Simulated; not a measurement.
# One crystal, many levels of theory: AlBO3 (R-3c), part 2 of 2

Aim: the gap of AlBO3 (R-3c) at several levels of theory on one structure, with the time that each takes.

Density functionals, hybrids and G0W0, plane waves, PAW. Known limits of the many-body steps: finite bands, screening cutoff and k mesh; no spin-orbit coupling in G0W0.

So far. Step 5 (HSE06 on the 4×4×4 mesh): Over mesh and listed points the gap is 7.930 eV, from k = Γ to k = (0.250, 0.250, 0.250). The least direct gap found is 8.046 eV, at k = (0.150, 0.150, 0.150). HSE06 against PBE: 7.930 − 5.941 = +1.989 eV. The runs also differ in mesh (6×6×6 and 4×4×4), so how much of this comes from the functional alone is not known. The program's warnings for this run: stress exchange threshold loose; stress scf threshold loose.

In doubt: masses and optical values from hybrid runs of this build are listed as unsure (step 9), which bears on the screening that GW takes from such a start.

## 7. DDH-PBE0 on the 4×4×4 mesh

The input asks for a share of exact exchange of one over the crystal's ε∞, which the program works out first.

This step: DFT, dielectric-dependent PBE0 (fraction 1/eps_inf of PBE), plane waves, PAW.

input.yaml reads:

```yaml
crystal:
  lattice:
    - [2.2319, 1.2885880658, 4.5816666667]
    - [-2.2319, 1.2885880658, 4.5816666667]
    - [0.0, -2.5771761316, 4.5816666667]
  atoms:
    - { symbol: Al, position: [0.0, 0.0, 0.0] }
    - { symbol: Al, position: [0.5, 0.5, 0.5] }
    - { symbol: B, position: [0.25, 0.25, 0.25] }
    - { symbol: B, position: [0.75, 0.75, 0.75] }
    - { symbol: O, position: [0.94098, 0.55902, 0.25] }
    - { symbol: O, position: [0.25, 0.94098, 0.55902] }
    - { symbol: O, position: [0.55902, 0.25, 0.94098] }
    - { symbol: O, position: [0.05902, 0.44098, 0.75] }
    - { symbol: O, position: [0.75, 0.05902, 0.44098] }
    - { symbol: O, position: [0.44098, 0.75, 0.05902] }
  host: atoms
kpoints:
  mp_grid: { grid: [4, 4, 4] }
  band_path:
    path:
      - [0.0, 0.0, 0.0]
      - [0.5, 0.5, 0.5]
      - [0.7805994236, 0.2194005764, 0.5]
      - [0.5, -0.2194005764, 0.2194005764]
      - [0.5, 0.0, 0.0]
      - [0.3597002882, -0.3597002882, 0.0]
      - [0.6402997118, 0.0, 0.3597002882]
      - [0.5, 0.0, 0.5]
      - [0.25, 0.25, 0.25]
      - [0.15, 0.15, 0.15]
    npoints: 1
hamiltonian:
  xc:
    exchange: pbe
    correlation: pbe
    exx: { coeff: inverse_dielectric }
scf:
  occupations: { method: fixed }
  n_extra_bands: 7
output:
  forces: true
  stress: true
  eigenvalues: true
```

The run is started by

```sh
dft run input.yaml --threads 3 --pin off --max-ram 64512MiB --backend cuda --events-out ev --progress --plain --runs-dir out --devices 1 --max-vram 24GiB  # rebuilt from the run's record
```

Numbers of over 12 decimals in the logs are rounded to 6 here.

What it wrote:

```text
[...]
the fraction of exact exchange is that of a crystal of Al2B2O6
GPUs: using 1 of 1 available (devices: 1).
[...]
a weight of exact exchange comes from the crystal, and the text's number only plans the run
Solving k-mesh 4×4×4 for the fraction of exact exchange
[...]
--- Band table (eV; the first three rows and the last of 13) ---
  k-point 0: bands = [... 20 lower, 4.0215, 4.2787, 5.1601, 5.1601, 14.8043, 15.0916, 17.5287, 19.7967, ... 3 higher]
  k-point 1: bands = [... 20 lower, 3.8044, 4.3358, 4.5792, 5.0131, 15.0529, 16.2916, 16.6370, 19.2737, ... 3 higher]
  k-point 2: bands = [... 20 lower, 3.6820, 3.6820, 4.8307, 4.8307, 15.6100, 15.6100, 18.4128, 18.4128, ... 3 higher]
  k-point 12: bands = [... 20 lower, 4.4818, 4.4818, 4.4818, 4.4818, 15.1922, 15.1922, 18.0613, 18.0613, ... 3 higher]
[key lines of the parts left out:]
Free energy (F): -4805.521548 eV
Fermi energy:    5.160052 eV
P = ⅓ Tr σ = -3.2012 GPa (-32.012 kbar)
```

Wall time 60 s (1 × NVIDIA H100 80GB HBM3 (shared by 3 runs) with 3 threads of AMD EPYC 7R13 (Zen 3), shared host); peak memory 2 GiB.

This step gave:

```
gap                     : 9.400 eV
valence top at          : Γ
conduction bottom at    : k = (0.250, 0.250, 0.250)
least direct gap        : 9.516 eV
exact-exchange fraction : 0.3113
```

Over mesh and listed points the gap is 9.400 eV, from k = Γ to k = (0.250, 0.250, 0.250). The least direct gap found is 9.516 eV, at k = (0.150, 0.150, 0.150). DDH-PBE0 against PBE0: 9.400 − 8.709 = +0.691 eV, with the same mesh, files and cutoff, and both edges at the same k points. The program's warnings for this run: stress exchange threshold loose; stress scf threshold loose.

## 8. G0W0@PBE, 4×4×4 mesh, 329 empty bands, screening to 150 eV

G0W0 replaces the xc potential by a self-energy built once from the orbitals of the start. Levels are corrected in the window of bands that the input names, at points of the mesh.

This step: G0W0 on PBE, plane waves, PAW.

input.yaml reads:

```yaml
crystal:
  lattice:
    - [2.2319, 1.2885880658, 4.5816666667]
    - [-2.2319, 1.2885880658, 4.5816666667]
    - [0.0, -2.5771761316, 4.5816666667]
  atoms:
    - { symbol: Al, position: [0.0, 0.0, 0.0] }
    - { symbol: Al, position: [0.5, 0.5, 0.5] }
    - { symbol: B, position: [0.25, 0.25, 0.25] }
    - { symbol: B, position: [0.75, 0.75, 0.75] }
    - { symbol: O, position: [0.94098, 0.55902, 0.25] }
    - { symbol: O, position: [0.25, 0.94098, 0.55902] }
    - { symbol: O, position: [0.55902, 0.25, 0.94098] }
    - { symbol: O, position: [0.05902, 0.44098, 0.75] }
    - { symbol: O, position: [0.75, 0.05902, 0.44098] }
    - { symbol: O, position: [0.44098, 0.75, 0.05902] }
kpoints:
  mp_grid: { grid: [4, 4, 4] }
hamiltonian:
  xc: pbe
scf:
  occupations: { method: fixed }
gw:
  n_empty_bands: 329
  ecut_chi: 150.0
  qp_bands: [v3, c3]
  qp_kpoints: band_edges
  screening: { model: contour_deformation }
```

What it wrote:

```text
GPUs: using 1 of 1 available (devices: 1).
[...]
GPU FFT provider: cuFFT
GPU libraries: cuBLAS 13.8.1, cuFFT 12.4.0, cuSOLVER 12.3.2
Crystal: 10 atoms, lattice volume = 79.061 Å³
Basis set: ecut = 420 eV, 1539 PW (Γ)
Bands: 34, of which v1, the nominal top of the filled ones, is band 24 counted from 1 (23 counted from 0)
Symmetry: 12 space group operations
[...]
k-points: 13 of 64
[...]
1    23      6.7964   -26.6758     4.4723   -20.7439  0.7996     5.3193     5.3368  root
[...]
12    24      6.7007   -27.0697     4.4641   -21.1324  0.8032     5.2102     5.2274  root
    12    25     13.8603    -6.8965    -4.7071   -12.8896  0.8434    15.1563    15.1464  root
    12    26     13.8603    -6.8965    -4.7071   -12.8896  0.8434    15.1563    15.1464  root
    12    27     16.5906   -11.5085    -4.6105   -17.7297  0.8310    18.2186    18.2013  root
[key lines of the parts left out:]
SCF converged after 6 iterations
Free energy (F): -4803.397511 eV
Fermi energy:    7.348381 eV
```

Elapsed: 15 s, on 1 × NVIDIA H100 80GB HBM3 (shared by 3 runs) with 3 threads; peak memory 1.5 GiB; 20 s of CPU time.

This step gave:

* bands summed: 353
* RPA ε∞ on this mesh (eigenvalues): 2.871, 3.155, 3.155
* plane waves in the screening matrix: 333
* G0W0 gap over the corrected points: 8.560 eV
* k of the valence top: 0, 0, 0
* k of the conduction bottom: 0.25, 0.25, 0.25
* starting gap on the mesh: 5.941 eV
* Z at the valence top: 0.8025
* Z at the conduction bottom: 0.8459
* least direct G0W0 gap over the corrected points: 8.782 eV

Over 12 of 13 irreducible mesh points the G0W0 gap is 8.560 eV, from k = Γ to k = (0.250, 0.250, 0.250). The PBE gap of this run on the mesh is 5.941 eV. The two states that bound the G0W0 gap lie that far apart at the start, so the correction of the gap is 8.560 − 5.941 = +2.619 eV.

## 9. G0W0@HSE06, 4×4×4 mesh, 329 empty bands, screening to 150 eV

This step: G0W0 on HSE06, plane waves, PAW.

Edit input.yaml of step 8 so:

```diff
@@ -19,3 +19,3 @@
 hamiltonian:
-  xc: pbe
+  xc: hse06
 scf:
```

What it wrote:

```text
GPUs: using 1 of 1 available (devices: 1).
[...]
GPU FFT provider: cuFFT
GPU libraries: cuBLAS 13.8.1, cuFFT 12.4.0, cuSOLVER 12.3.2
Crystal: 10 atoms, lattice volume = 79.061 Å³
Basis set: ecut = 420 eV, 1539 PW (Γ)
Bands: 34, of which v1, the nominal top of the filled ones, is band 24 counted from 1 (23 counted from 0)
Symmetry: 12 space group operations
[...]
k-points: 13 of 64
[...]
1    22      5.1851   -26.6370     3.9786   -22.0303  0.8276     4.5546     4.5569  root
     1    23      5.4247   -26.7325     3.9782   -22.1444  0.8274     4.8128     4.8149  root
[...]
12    24      5.3283   -27.1263     3.9765   -22.5257  0.8304     4.7022     4.7043  root
    12    25     14.5444    -6.5560    -4.3998   -11.8671  0.8667    15.4592    15.4557  root
    12    26     14.5444    -6.5560    -4.3998   -11.8671  0.8667    15.4592    15.4557  root
    12    27     17.3901   -11.0481    -4.2859   -16.5207  0.8557    18.5833    18.5768  root
[key lines of the parts left out:]
Free energy (F): -4804.072324 eV
Fermi energy:    5.998495 eV
```

The job ended after 43 s (1 × NVIDIA H100 80GB HBM3 (shared by 3 runs) with 3 threads; peak memory 1.8 GiB; 61 s of CPU time).

This step gave:

- bands summed: 353
- RPA ε∞ on this mesh (eigenvalues): 2.546, 2.758, 2.758
- plane waves in the screening matrix: 333
- G0W0 gap over the corrected points: 9.375 eV
- k of the valence top: 0, 0, 0
- k of the conduction bottom: 0.25, 0.25, 0.25
- starting gap on the mesh: 7.930 eV
- Z at the valence top: 0.8296
- Z at the conduction bottom: 0.8686
- least direct G0W0 gap over the corrected points: 9.600 eV

Over 12 of 13 irreducible mesh points the G0W0 gap is 9.375 eV, from k = Γ to k = (0.250, 0.250, 0.250). The HSE06 gap of this run on the mesh is 7.930 eV. The two states that bound the G0W0 gap lie that far apart at the start, so the correction of the gap is 9.375 − 7.930 = +1.445 eV. G0W0@HSE06 against G0W0@PBE with 353 bands: 9.375 − 8.560 = +0.815 eV, with the same mesh, files and cutoffs, and both edges at the same k points.

## 10. G0W0@LDA, 4×4×4 mesh, 329 empty bands, screening to 150 eV

This step: G0W0 on LDA, plane waves, PAW.

Edit input.yaml of step 9 so:

```diff
@@ -19,3 +19,3 @@
 hamiltonian:
-  xc: hse06
+  xc: lda
 scf:
```

What it wrote:

```text
GPUs: using 1 of 1 available (devices: 1).
[...]
GPU FFT provider: cuFFT
GPU libraries: cuBLAS 13.8.1, cuFFT 12.4.0, cuSOLVER 12.3.2
Crystal: 10 atoms, lattice volume = 79.061 Å³
Basis set: ecut = 420 eV, 1539 PW (Γ)
Bands: 34, of which v1, the nominal top of the filled ones, is band 24 counted from 1 (23 counted from 0)
Symmetry: 12 space group operations
[...]
k-points: 13 of 64
[...]
1    23      6.4534   -26.5685     4.4324   -20.8520  0.7971     5.1557     5.1693  root
[...]
12    24      6.3521   -26.9831     4.4344   -21.2497  0.8007     5.0397     5.0532  root
    12    25     13.2966    -6.9513    -4.8113   -13.4331  0.8413    14.9847    14.9671  root
    12    26     13.2966    -6.9513    -4.8113   -13.4331  0.8413    14.9847    14.9671  root
    12    27     16.1483   -11.6343    -4.7159   -18.1783  0.8276    18.0000    17.9764  root
[key lines of the parts left out:]
SCF converged after 6 iterations
Free energy (F): -4670.242571 eV
Fermi energy:    7.015786 eV
```

It took 27 s on 1 × NVIDIA H100 80GB HBM3 (shared by 3 runs) with 3 threads; peak memory 1.4 GiB; 40 s of CPU time.

Numbers from this step:

```yaml
bands_summed: 353
rpa_eps_infinity_on_this_mesh_eigenvalues: 2.947, 3.230, 3.230
plane_waves_in_the_screening_matrix: 333
g0w0_gap_over_the_corrected_points: 8.559 eV
k_of_the_valence_top: 0, 0, 0
k_of_the_conduction_bottom: 0.25, 0.25, 0.25
starting_gap_on_the_mesh: 5.722 eV
z_at_the_valence_top: 0.8000
z_at_the_conduction_bottom: 0.8435
least_direct_g0w0_gap_over_the_corrected_points: 8.781 eV
```

Over 12 of 13 irreducible mesh points the G0W0 gap is 8.559 eV, from k = Γ to k = (0.250, 0.250, 0.250). The LDA gap of this run on the mesh is 5.722 eV. The two states that bound the G0W0 gap lie that far apart at the start, so the correction of the gap is 8.559 − 5.722 = +2.837 eV. G0W0@LDA against G0W0@HSE06 with 353 bands: 8.559 − 9.375 = −0.816 eV, with the same mesh, files and cutoffs, and both edges at the same k points.

## 11. Gap and time by level

Each gap is the least one over the points named; times are wall times on shared hosts, not benchmarks. A G0W0 time includes the run's own self-consistent start. Runs with listed points see these and the mesh alone, so an edge that moves elsewhere is missed. Rows marked * are further runs, not shown as steps, whose inputs differ from the G0W0 step on the same start in the columns given; solver thresholds can differ too.

```
     level   mesh       files, cutoff  bands summed, screening                            points  gap (eV)  valence top      conduction bottom  least direct gap (eV)   time
       LDA  6×6×6  soft_2 PAW, 420 eV                        -            mesh and listed points     5.722            Γ  (0.250, 0.250, 0.250)                  5.853   11 s
       PBE  6×6×6  soft_2 PAW, 420 eV                        -                     mesh and path     5.941            Γ  (0.250, 0.250, 0.250)                  6.059  4.7 s
    r2SCAN  6×6×6  soft_2 PAW, 500 eV                        -            mesh and listed points     6.840            Γ  (0.250, 0.250, 0.250)                  6.942  7.4 s
     HSE06  4×4×4  soft_2 PAW, 420 eV                        -            mesh and listed points     7.930            Γ  (0.250, 0.250, 0.250)                  8.046   23 s
      PBE0  4×4×4  soft_2 PAW, 420 eV                        -            mesh and listed points     8.709            Γ  (0.250, 0.250, 0.250)                  8.825   40 s
  DDH-PBE0  4×4×4  soft_2 PAW, 420 eV                        -            mesh and listed points     9.400            Γ  (0.250, 0.250, 0.250)                  9.516   60 s
 G0W0@PBE*  4×4×4  soft_2 PAW, 420 eV               140, 75 eV  12 of 13 irreducible mesh points     8.447            Γ  (0.250, 0.250, 0.250)                  8.672  6.9 s
  G0W0@PBE  4×4×4  soft_2 PAW, 420 eV              353, 150 eV  12 of 13 irreducible mesh points     8.560            Γ  (0.250, 0.250, 0.250)                  8.782   15 s
G0W0@HSE06  4×4×4  soft_2 PAW, 420 eV              353, 150 eV  12 of 13 irreducible mesh points     9.375            Γ  (0.250, 0.250, 0.250)                  9.600   43 s
  G0W0@LDA  4×4×4  soft_2 PAW, 420 eV              353, 150 eV  12 of 13 irreducible mesh points     8.559            Γ  (0.250, 0.250, 0.250)                  8.781   27 s
```

## 12. Summary of results

```json
{
 "LDA, over mesh and listed points": "5.722 eV",
 "PBE, over mesh and path": "5.941 eV",
 "r2SCAN, over mesh and listed points": "6.840 eV",
 "HSE06, over mesh and listed points": "7.930 eV",
 "PBE0, over mesh and listed points": "8.709 eV",
 "DDH-PBE0, over mesh and listed points": "9.400 eV",
 "G0W0@PBE (353 bands, 4×4×4), over 12 of 13 irreducible mesh points": "8.560 eV",
 "G0W0@HSE06, over 12 of 13 irreducible mesh points": "9.375 eV",
 "G0W0@LDA, over 12 of 13 irreducible mesh points": "8.559 eV",
 "known limits": "finite bands, screening cutoff and k mesh; no spin-orbit coupling in G0W0"
}
```

What this shows: The rows run from 5.722 eV (LDA) to 9.400 eV (DDH-PBE0). They differ in mesh, plane-wave cutoff, bands and screening cutoff of G0W0 and the points over which the gap was sought as well as in level, so only pairs that share these are like for like. PBE against LDA: 5.941 − 5.722 = +0.219 eV, with the same mesh, files and cutoff, and both edges at the same k points. PBE0 against HSE06: 8.709 − 7.930 = +0.779 eV, with the same mesh, files and cutoff, and both edges at the same k points. DDH-PBE0 against PBE0: 9.400 − 8.709 = +0.691 eV, with the same mesh, files and cutoff, and both edges at the same k points. G0W0@HSE06 against G0W0@PBE with 353 bands: 9.375 − 8.560 = +0.815 eV, with the same mesh, files and cutoffs, and both edges at the same k points. G0W0@LDA against G0W0@HSE06 with 353 bands: 8.559 − 9.375 = −0.816 eV, with the same mesh, files and cutoffs, and both edges at the same k points. The dielectric-dependent hybrid took 0.311 of exact exchange, against 0.25 in PBE0. G0W0@PBE (353 bands, 4×4×4) moves the gap of its own start on the mesh by 8.560 − 5.941 = +2.619 eV, between the same two levels. Both edges that PBE shows over mesh and path lie at k points where levels were corrected. Levels at other points were not corrected, so a lower G0W0 gap elsewhere in the zone is not ruled out. G0W0@HSE06 moves the gap of its own start on the mesh by 9.375 − 7.930 = +1.445 eV, between the same two levels. Both edges that HSE06 shows over mesh and listed points lie at k points where levels were corrected. Levels at other points were not corrected, so a lower G0W0 gap elsewhere in the zone is not ruled out. G0W0@LDA moves the gap of its own start on the mesh by 8.559 − 5.722 = +2.837 eV, between the same two levels. Both edges that LDA shows over mesh and listed points lie at k points where levels were corrected. Levels at other points were not corrected, so a lower G0W0 gap elsewhere in the zone is not ruled out. For G0W0@PBE: from 140 bands and 75 eV to 353 bands and 150 eV the gap moves by 8.560 − 8.447 = +0.113 eV; bands and screening cutoff rise together, so their parts are not told apart. Two runs can't test a law of convergence, so the limit is not known. The other G0W0 rows are shown at one basis each (353 bands), so their distance from the limit is not known here. The G0W0 runs are scalar-relativistic. No pair of G0W0 runs that differ in the mesh alone is shown (4×4×4 is a supercell whose nearest images lie 18 Å apart), so the error from the mesh is not known here. G0W0 is shown with one set of atomic data (soft_2 PAW), so the error from the files is not known here.

[Paths, hosts, dates, memory and timing lines, banners, echoed tables and standing remarks are left out of the program output.]

[Logs are printed without paths, hosts, clocks, repeated set-up lines and the standing remarks that a program may print on its own settings, such as how far it seeks lower states.]

[Runs of the session that timed out or met a known fault of the program may be left out.]

[Cells called generated may have been cut or substituted from an entry of the Crystallography Open Database or the Materials Project.]

[Hosts, paths, dates, database ids (printed as entryN), source tags and the programs' standing remarks are cut or masked in the printed files.]

[Where an RPA ε∞ is given, it is that of the G0W0 mesh and is not shown converged in it. Names of k-points follow the symmetry that the program found, which can be lower than the space group named. Band edges on a path are those of the sampled points; other points can move an edge, and change direct to indirect where valleys lie close.]

[Hybrid gaps are those of their k-mesh and are not shown converged in it.]
